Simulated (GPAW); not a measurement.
## Near-edge structure at the P K edge of SrMn2P2 (P-3m1)

What does one-electron theory with a core hole give for the P K edge of SrMn2P2 (P-3m1)?

Program: GPAW 26.7.0. Level of theory: X-ray absorption from dipole matrix elements to empty bands, plane-wave PAW LDA. Results are calculated unless marked as measured.

## Step 1: The starting structure

It takes space group P-3m1 (No. 164, trigonal). The conventional cell has a = 3.852 Å, b = 3.852 Å, c = 7.126 Å, α = 90.00°, β = 90.00°, γ = 120.00°. Nearest to Sr lie 6 P at 3.06 Å. Nearest to Mn lie 4 P at 2.27 to 2.32 Å. P has 4 Mn at 2.27 to 2.32 Å and 3 Sr at 3.06 Å nearest. Farther neighbours are not listed.

As a file:

```cif
data_structure
_symmetry_space_group_name_H-M 'P 1'
_symmetry_Int_Tables_number 1
_cell_length_a 3.8517
_cell_length_b 3.8517
_cell_length_c 7.1257
_cell_angle_alpha 90.000
_cell_angle_beta 90.000
_cell_angle_gamma 120.000
_cell_volume 91.55
loop_
_atom_site_label
_atom_site_type_symbol
_atom_site_fract_x
_atom_site_fract_y
_atom_site_fract_z
_atom_site_occupancy
Sr1 Sr 0.00000 0.00000 0.00000 1
Mn2 Mn 0.33333 0.66667 0.61223 1
Mn3 Mn 0.66667 0.33333 0.38777 1
P4 P 0.33333 0.66667 0.29406 1
P5 P 0.66667 0.33333 0.70594 1
```

## Step 2: The field without a hole

A plain self-consistent run shows whether there is a gap and which moments survive; both decide the set-up of the core-hole run.

The input, scf.py:

```python
import numpy as np
from ase import Atoms
from ase.parallel import parprint, paropen
from gpaw import GPAW, PW, FermiDirac, Mixer, MixerDif, setup_paths
from gpaw.test import gen
setup_paths.insert(0, '.')
gen('P', name='nch1s', xcname='LDA', corehole=(1, 0, 0), write_xml=True)
from gpaw.mpi import world
world.barrier()

atoms = Atoms('SrMn2P2',
    cell=[[3.85172638, 0, 0],
     [-1.92586319, 3.33569289, 0],
     [0, 0, 7.125747]],
    scaled_positions=[[0, 0, 0],
     [0.33333333, 0.66666667, 0.612226],
     [0.66666667, 0.33333333, 0.387774],
     [0.33333333, 0.66666667, 0.294059],
     [0.66666667, 0.33333333, 0.705941]],
    magmoms=[0.0, 4.0, 4.0, 0.0, 0.0],
    pbc=True)
atoms.calc = calc = GPAW(legacy_gpaw=True, mode=PW(430), xc='LDA', setups={3: 'nch1s'},
    kpts={'size': (7, 7, 4), 'gamma': True}, occupations=FermiDirac(0.05),
    charge=0, mixer=MixerDif(0.05, 8, 50), maxiter=150,
    convergence={'density': 0.0001}, txt='scf.txt')
energy = atoms.get_potential_energy() + calc.get_reference_energy()
ef = calc.get_fermi_level()
out = dict(energy=energy, fermi=ef, forces=atoms.get_forces().tolist(), magmoms=atoms.get_magnetic_moments().tolist())
parprint(f'all-electron energy {energy:.4f} eV, Fermi level {ef:.4f} eV')
ev = np.array([[calc.get_eigenvalues(k, s) for k in range(len(calc.get_ibz_k_points()))] for s in range(calc.get_number_of_spins())])
out['homo'], out['lumo'], out['counts'] = ev[ev < ef].max(), ev[ev > ef].min(), sorted(set((ev < ef).sum((0, 2)).tolist()))
out['filled'] = (ev[:, 0] < ef).sum(1).tolist()
import json
with paropen('out.json', 'w') as f:
    json.dump(out, f)
```

Run with:

```
$ OMP_NUM_THREADS=1 mpirun -n 4 gpaw python scf.py
```

Numbers of over 12 decimals in the logs are rounded to 6 here.

Log:

```text
Input parameters:
  convergence: {density: 0.0001}
  kpts: {gamma: True,
         size: (7, 7, 4)}
  maxiter: 150
  mixer: {backend: pulay,
          beta: 0.05,
          method: difference,
          nmaxold: 8,
          weight: 50}
  mode: {ecut: 430.0,
         name: pw}
  occupations: {fixmagmom: False,
                name: fermi-dirac,
                width: 0.05}
  setups: {3: nch1s}

Initialize ...

[... PAW data sets ...]

Reference energy: -167852.890630  # eV

Spin-polarized calculation.
Initial magnetic moment: 8.000000

[... convergence settings ...]
Symmetries present (total): 2
  [... symmetry matrices ...]

196 k-points: 7 x 7 x 4 Monkhorst-Pack grid + [0.000000,0.000000,1/8]
60 k-points in the irreducible part of the Brillouin zone
       k-points in crystal coordinates                weights
   0:     0.00000000    0.00000000    0.00000000          1/196
   1:     0.00000000    0.00000000    0.25000000          2/196
   2:     0.00000000    0.00000000    0.50000000          1/196
   3:     0.00000000    0.14285714   -0.25000000          2/196
   4:     0.00000000    0.14285714    0.00000000          2/196
   5:     0.00000000    0.14285714    0.25000000          2/196
   6:     0.00000000    0.14285714    0.50000000          2/196
   7:     0.00000000    0.28571429   -0.25000000          2/196
   8:     0.00000000    0.28571429    0.00000000          2/196
   9:     0.00000000    0.28571429    0.25000000          2/196
          ...
  59:     0.42857143    0.42857143    0.50000000          4/196

Wave functions: Plane wave expansion
  Cutoff energy: 430.000 eV
  Number of coefficients (min, max): 1840, 1885
  Pulay-stress correction: 0.000000 eV/Ang^3 (de/decut=0.000000)
  Using FFTW library
  Wavefunction extrapolation:
    Improved wavefunction reuse through dual PAW basis

Occupation numbers: Fermi-Dirac:
  width: 0.0500  # eV

Eigensolver
   Davidson(niter=2)

Densities:
  Coarse grid: 20*20*35 grid
  Fine grid: 40*40*70 grid
  Total Charge: 0.000000

Density mixing:
  Method: difference
  Backend: pulay
  Linear mixing parameter: 0.05
  old densities: 8
  Width of damping distribution: 1.1
  Damping of long wavelength oscillations: 50

[... Hamiltonian set-up ...]
Number of atoms: 5
Number of atomic orbitals: 39
Number of bands in calculation: 39
Number of valence electrons: 50
Bands to converge: occupied

... initialized

Initializing position-dependent things.

Density initialized from atomic densities
Creating initial wave functions:
  39 bands from LCAO basis set

             P
         Mn

         P   Mn

       Sr

Atomic positions and initial magnetic moments

Positions:
   0 Sr     0.000000    0.000000    0.000000    ( 0.0000,  0.0000,  0.0000)
   1 Mn    -0.000000    2.223795    4.362568    ( 0.0000,  0.0000,  4.0000)
   2 Mn     1.925863    1.111898    2.763179    ( 0.0000,  0.0000,  4.0000)
   3 P     -0.000000    2.223795    2.095390    ( 0.0000,  0.0000,  0.0000)
   4 P      1.925863    1.111898    5.030357    ( 0.0000,  0.0000,  0.0000)

Unit cell:
           periodic     x           y           z      points  spacing
  1. axis:    yes    3.851726    0.000000    0.000000    20     0.1668
  2. axis:    yes   -1.925863    3.335693    0.000000    20     0.1668
  3. axis:    yes    0.000000    0.000000    7.125747    35     0.2036

  Lengths:   3.851726   3.851726   7.125747
  Angles:   90.000000  90.000000 120.000000

Effective grid spacing dv^(1/3) = 0.1870

iter:   1   -38.309488                   +8.0237
iter:   2   -38.850988   -0.51  -1.32    +6.1156
iter:   3   -38.902854   -1.22  -1.36    +4.1715
iter:   4   -38.804076   -2.18  -1.45    +4.0016
iter:   5   -38.774744   -2.48  -1.56    +3.8378
iter:   6   -38.794528   -2.92  -1.72    +3.5810
iter:   7   -38.750048   -2.65  -1.82    +3.5648
iter:   8   -38.757027   -3.42  -2.39    +3.5570
iter:   9   -38.747420c  -3.24  -2.35    +3.5567
iter:  10   -38.746638c  -4.90  -2.78    +3.5593
iter:  11   -38.749663c  -4.32  -2.86    +3.5652
iter:  12   -38.744945c  -3.74  -2.73    +3.5700
iter:  13   -38.745057c  -4.83  -3.65    +3.5682
iter:  14   -38.745102c  -5.64  -3.50    +3.5638
iter:  15   -38.745051c  -6.58  -3.49    +3.5642
iter:  16   -38.744993c  -5.31  -3.59    +3.5643
iter:  17   -38.744990c  -6.86  -4.08c   +3.5645
iter:  18   -38.744997c  -6.37  -4.48c   +3.5658
iter:  19   -38.744991c  -6.57  -4.15c   +3.5661
iter:  20   -38.744993c  -7.94c -4.68c   +3.5673

Converged after 20 iterations.

Dipole moment: (0.000000, -0.000000, -0.000000) |e|*Ang

Total magnetic moment: (0.000000, 0.000000, 3.567304)
Local magnetic moments:
   0 Sr ( 0.000000,  0.000000, -0.002321)
   1 Mn ( 0.000000,  0.000000,  1.773454)
   2 Mn ( 0.000000,  0.000000,  1.773454)
   3 P  ( 0.000000,  0.000000, -0.060287)
   4 P  ( 0.000000,  0.000000, -0.060287)

Energy contributions relative to reference atoms: (reference = -167852.890630)

Kinetic:        +10.879765
Potential:       -7.964585
External:        +0.000000
XC:             -41.665250
Entropy (-ST):   -0.033561
Local:           +0.021856
SIC:             +0.000000
--------------------------
Free energy:    -38.761774
Extrapolated:   -38.744993

Spin contamination: 0.216496 electrons
Showing only first 2 kpts
                      Up                     Down
 Kpt  Band  Eigenvalues  Occupancy  Eigenvalues  Occupancy
  0    23      6.40321    1.00000      7.82137    0.00000
  0    24      6.40321    1.00000      7.82144    0.00000
  0    25      8.46097    0.00000      8.65054    0.00000
  0    26      8.55831    0.00000      9.49341    0.00000

  1    23      6.36682    1.00000      7.74498    0.00000
  1    24      6.36683    1.00000      7.74505    0.00000
  1    25      7.76745    0.00000      8.22082    0.00000
  1    26      8.62029    0.00000      9.37788    0.00000

Fermi level: 7.05094

No gap
No difference between direct/indirect transitions

Forces in eV/Ang:
  0 Sr    0.00000   -0.00000   -0.00000
  1 Mn    0.00000    0.00000   -0.32491
  2 Mn    0.00000   -0.00000    0.32491
  3 P     0.00000   -0.00001    0.63423
  4 P     0.00000    0.00001   -0.63423
Scalar-relativistic atomic LDA calculation for P (Phosphorus, Z=15)
Core hole in 1s state (1s occupation: 2.0)
450 radial gridpoints.
|------------------------------------------------|
|------------------------------------------------|
[... the atom generator's iteration count ...]

Energy contributions:
-------------------------
Kinetic:     +341.479749
XC:           -21.839194
Potential:   -660.402537
-------------------------
Total:       -340.761981

state      eigenvalue         ekin         rmax
-----------------------------------------------
1s^2.0 :   -76.281580   106.327718        0.068
2s^2.0 :    -6.362337    15.621703        0.420
2p^6.0 :    -4.575935    14.804944        0.354
3s^2.0 :    -0.515028     2.181743        1.565
3p^3.0 :    -0.205646     1.462587        1.827
-----------------------------------------------
(units: Bohr and Hartree)

Generating PAW setup
Kinetic energy of the core from tauc = 333.550059
Cutoffs:
rc(s)=1.800
rc(p)=1.800
rc(d)=1.800
rc(vbar)=1.620
rc(comp)=1.800
rc(nct)=1.800

Kinetic energy of the core states: 332.728503
Charge: 0.0
Core electrons: 10.0
Valence electrons: 5.0
Pseudo-core charge: 0.181656
Shape function alpha=3.086
Pseudo-electron charge 5.454854
state    eigenvalue         norm
--------------------------------
3s(2) :    -0.515028     1.126397
*s    :     0.484972
3p(3) :    -0.205646     1.006802
*p    :     0.794354
*d    :     0.000000
--------------------------------

Diagonalizing with gridspacing h=0.050

state   all-electron     PAW
-------------------------------
3s:      -0.515028    -0.515337
3p:      -0.205646    -0.205904
*d:                    0.038554
*f:                    0.072541
-------------------------------
all-electron energy -167891.6356 eV, Fermi level 7.0509 eV
```

Run time: 49 s. Hardware: 4 MPI ranks of Arm Neoverse V2, shared host; peak memory 0.3 GiB.

The mesh shows no gap, so the system is treated as a metal and the core electron is put at the Fermi level (neutral cell).

Site moments (μB): 0.00, 1.77, 1.77, -0.06, -0.06.

## Step 3: Reference energy of the supercell

The photon energy needs a difference of total energies, so the cell and mesh of the coming hole run are first run without a hole.

scf.py: that of step 2 with these lines changed.

```diff
@@ -10,15 +10,25 @@
 
-atoms = Atoms('SrMn2P2',
-    cell=[[3.85172638, 0, 0],
-     [-1.92586319, 3.33569289, 0],
-     [0, 0, 7.125747]],
+atoms = Atoms('Sr3Mn6P6',
+    cell=[[5.77758957, 3.33569289, 0],
+     [5.77758957, -3.33569289, 0],
+     [0, 0, -7.125747]],
     scaled_positions=[[0, 0, 0],
-     [0.33333333, 0.66666667, 0.612226],
-     [0.66666667, 0.33333333, 0.387774],
-     [0.33333333, 0.66666667, 0.294059],
-     [0.66666667, 0.33333333, 0.705941]],
-    magmoms=[0.0, 4.0, 4.0, 0.0, 0.0],
+     [0.33333333, 0.33333333, 0],
+     [0.66666667, 0.66666667, 0],
+     [0.33333333, 0.66666667, 0.387774],
+     [0.66666667, 0, 0.387774],
+     [0, 0.33333333, 0.387774],
+     [0.33333333, 0, 0.612226],
+     [0.66666667, 0.33333333, 0.612226],
+     [0, 0.66666667, 0.612226],
+     [0.33333333, 0.66666667, 0.705941],
+     [0.66666667, 0, 0.705941],
+     [0, 0.33333333, 0.705941],
+     [0.33333333, 0, 0.294059],
+     [0.66666667, 0.33333333, 0.294059],
+     [0, 0.66666667, 0.294059]],
+    magmoms=[0.0, 0.0, 0.0, 4.0, 4.0, 4.0, 4.0, 4.0, 4.0, 0.0, 0.0, 0.0, 0.0, 0.0, 0.0],
     pbc=True)
-atoms.calc = calc = GPAW(legacy_gpaw=True, mode=PW(430), xc='LDA', setups={3: 'nch1s'},
-    kpts={'size': (7, 7, 4), 'gamma': True}, occupations=FermiDirac(0.05),
+atoms.calc = calc = GPAW(legacy_gpaw=True, mode=PW(430), xc='LDA', setups={9: 'nch1s'},
+    kpts={'size': (3, 3, 3), 'gamma': True}, occupations=FermiDirac(0.1),
     charge=0, mixer=MixerDif(0.05, 8, 50), maxiter=150,
```

Log:

```text
Input parameters:
  convergence: {density: 0.0001}
  kpts: {gamma: True,
         size: (3, 3, 3)}
  maxiter: 150
  mixer: {backend: pulay,
          beta: 0.05,
          method: difference,
          nmaxold: 8,
          weight: 50}
  mode: {ecut: 430.0,
         name: pw}
  occupations: {fixmagmom: False,
                name: fermi-dirac,
                width: 0.1}
  setups: {9: nch1s}

Initialize ...

[...]
3s(2) :    -0.515028     1.126397
*s    :     0.484972
3p(3) :    -0.205646     1.006802
*p    :     0.794354
*d    :     0.000000
--------------------------------

Diagonalizing with gridspacing h=0.050

state   all-electron     PAW
-------------------------------
3s:      -0.515028    -0.515337
3p:      -0.205646    -0.205904
*d:                    0.038554
*f:                    0.072541
-------------------------------
all-electron energy -503674.9025 eV, Fermi level 7.0681 eV
[key lines of the parts left out:]
Converged after 20 iterations.
Dipole moment: (0.000000, 0.000000, -0.000000) |e|*Ang
Free energy:   -116.430931
Fermi level: 7.06814
```

It took 1.7 min on 4 MPI ranks; peak memory 0.38 GiB; 6.8 min of CPU time.

Reference energy: -503674.903 eV with the cores included.

(Part 1 of 3 ends here.)

[Banner, clock and machine lines of the logs are left out without a mark of their own.]

[Logs are printed without paths, hosts, clocks, repeated set-up lines and the standing remarks that a program may print on its own settings, such as how far it seeks lower states.]

[Hosts, paths, dates, database ids (printed as entryN), source tags and the programs' standing remarks are cut or masked in the printed files.]

[Lists of maxima count a maximum above −3 eV only where it reaches 4 % of the highest in the window and stands out from its surroundings by 2 % of it (1.5 % where it reaches 55 %); shoulders and weaker maxima are passed over, and of the rest the first, up to two pre-edge ones and the few strongest are named.]
